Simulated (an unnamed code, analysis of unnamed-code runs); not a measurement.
Records of electronic-structure calculations.

### TaAlO4 (C2/m), nudged elastic band: V_O hop (2.5 Å) (q = 0)

The cell holds 47 atoms: 8 Ta, 8 Al and 31 O. Its edges and angles: a = 7.420 Å, b = 11.800 Å, c = 12.622 Å, α = 35.2°, β = 95.8°, γ = 78.5°. It derives from TaAlO4 (space group C2/m). Nearest the centre at fractional (0.500, 0.500, 0.500): O30 at 1.22 Å, Ta3 at 1.59 Å, Ta6 at 1.63 Å, O17 at 2.57 Å, O20 at 2.58 Å, O21 at 2.59 Å, O24 at 2.59 Å, Al15 at 2.88 Å.

| Quantity | Value |
| --- | --- |
| method | plane-wave PAW DFT, LDA; relaxation of all atoms of a defect supercell (and 2 further levels or steps) |
| program | unnamed code |
| settings of one run | cutoff 420 eV, 1×1×1 k-mesh, hop length ideal 2.52493 Å |
| cost | 4 runs, 3.3 min in all on 4 threads of Arm Neoverse V2, shared host (the runs of this entry) |
| notes | One k-point samples the zone, so gaps and level spacings can miss the band edges. With an assumed prefactor of 1e13 per second it gives one hop a second along this one path at about 1260 K; whether such hops link up through the crystal wasn’t checked. What this leaves open: sampling at the zone centre alone can move energies of charged and open-shell states by tenths of an eV or more in cells of this size; periodic copies of the defect are only 7.4 Å apart; spin–orbit coupling, which can matter with heavy atoms, is left out. |
| barrier forward | 3.24 eV |
| barrier backward | 3.24 eV |
| end less start | 0.00 eV |
| hop length | 2.44 Å |
| band iterations, as the log counts them | 8 |

The top of the band lies 3.24 eV above the start and 3.24 eV above the end, which are alike in energy and neighbours. At the top filled and empty levels lie only 0.09 eV apart, so levels nearly cross there, and the barrier leans on occupations and spin.

## Migration in TaAlO4 (C2/m): V_O hop (2.5 Å), charge +2

The cell holds 47 atoms: 8 Ta, 8 Al and 31 O. Its edges and angles: a = 7.420 Å, b = 11.800 Å, c = 12.622 Å, α = 35.2°, β = 95.8°, γ = 78.5°. It derives from TaAlO4 (space group C2/m). Nearest the centre at fractional (0.500, 0.500, 0.500): O30 at 1.00 Å, Ta6 at 1.78 Å, Ta3 at 1.81 Å, O21 at 2.58 Å, O24 at 2.59 Å, O17 at 2.59 Å, O20 at 2.60 Å, O42 at 2.88 Å. The cell carries charge +2.

* method: plane-wave PAW DFT, LDA; relaxation of all atoms of a defect supercell at fixed charge in a uniform background (and 1 further level or step)
* program: unnamed code
* settings of one run: cutoff 420 eV, 1×1×1 k-mesh, hop length ideal 2.52493 Å
* cost: 4 runs, 5.2 min in all on 4 threads of Arm Neoverse V2, shared host (the runs of this entry)
* notes: The cell carries charge +2 in a uniform background. One k-point samples the zone, so gaps and level spacings can miss the band edges. Keep in mind: sampling at the zone centre alone can move energies of charged and open-shell states by tenths of an eV or more in cells of this size; periodic copies of the defect are only 7.4 Å apart; spin–orbit coupling, which can matter with heavy atoms, is left out.
* barrier forward: 0.19 eV
* barrier backward: 0.19 eV
* end less start: 0.00 eV
* hop length: 2.02 Å
* band iterations, as the log counts them: 6

The top of the band lies 0.19 eV above the start and 0.19 eV above the end, which are alike in energy and neighbours. With an assumed prefactor of 1e13 per second it gives one hop a second along this one path at about 70 K; whether such hops link up through the crystal wasn't checked.

### A hop of O in TaAlO4 (C2/m), charge +1

The cell holds 47 atoms: 8 Ta, 8 Al and 31 O. Cell: a = 7.420 Å, b = 11.800 Å, c = 12.622 Å, α = 35.2°, β = 95.8°, γ = 78.5°. It derives from TaAlO4 (space group C2/m). Nearest the centre at fractional (0.500, 0.500, 0.500): O30 at 1.19 Å, Ta3 at 1.68 Å, Ta6 at 1.69 Å, O21 at 2.57 Å, O24 at 2.57 Å, O17 at 2.58 Å, O20 at 2.59 Å, O42 at 2.92 Å. The cell carries charge +1.

* method: plane-wave PAW DFT, LDA; relaxation of all atoms of a defect supercell at fixed charge in a uniform background (and 1 further level or step)
* program: unnamed code
* settings of one run: cutoff 420 eV, 1×1×1 k-mesh, hop length ideal 2.52493 Å
* cost: 4 runs, 16 min in all on 4 threads of Arm Neoverse V2, shared host (the runs of this entry)
* notes: The cell carries charge +1 in a uniform background. The run is spin-polarised, with a total moment of 1.00 μB a cell (absolute 1.06). One k-point samples the zone, so gaps and level spacings can miss the band edges. What this leaves open: sampling at the zone centre alone can move energies of charged and open-shell states by tenths of an eV or more in cells of this size; periodic copies of the defect are only 7.4 Å apart; LDA makes the gap too small and tends to spread out bound carriers; spin–orbit coupling, which can matter with heavy atoms, is left out.
* barrier forward: 1.41 eV
* barrier backward: 1.41 eV
* end less start: 0.00 eV
* hop length: 2.37 Å
* band iterations, as the log counts them: 19

The top of the band lies 1.41 eV above the start and 1.41 eV above the end, which are alike in energy and neighbours. With an assumed prefactor of 1e13 per second it gives one hop a second along this one path at about 550 K; whether such hops link up through the crystal wasn't checked.

[Hosts, paths, dates, database ids (printed as entryN), source tags and the programs' standing remarks are cut or masked in the printed files.]
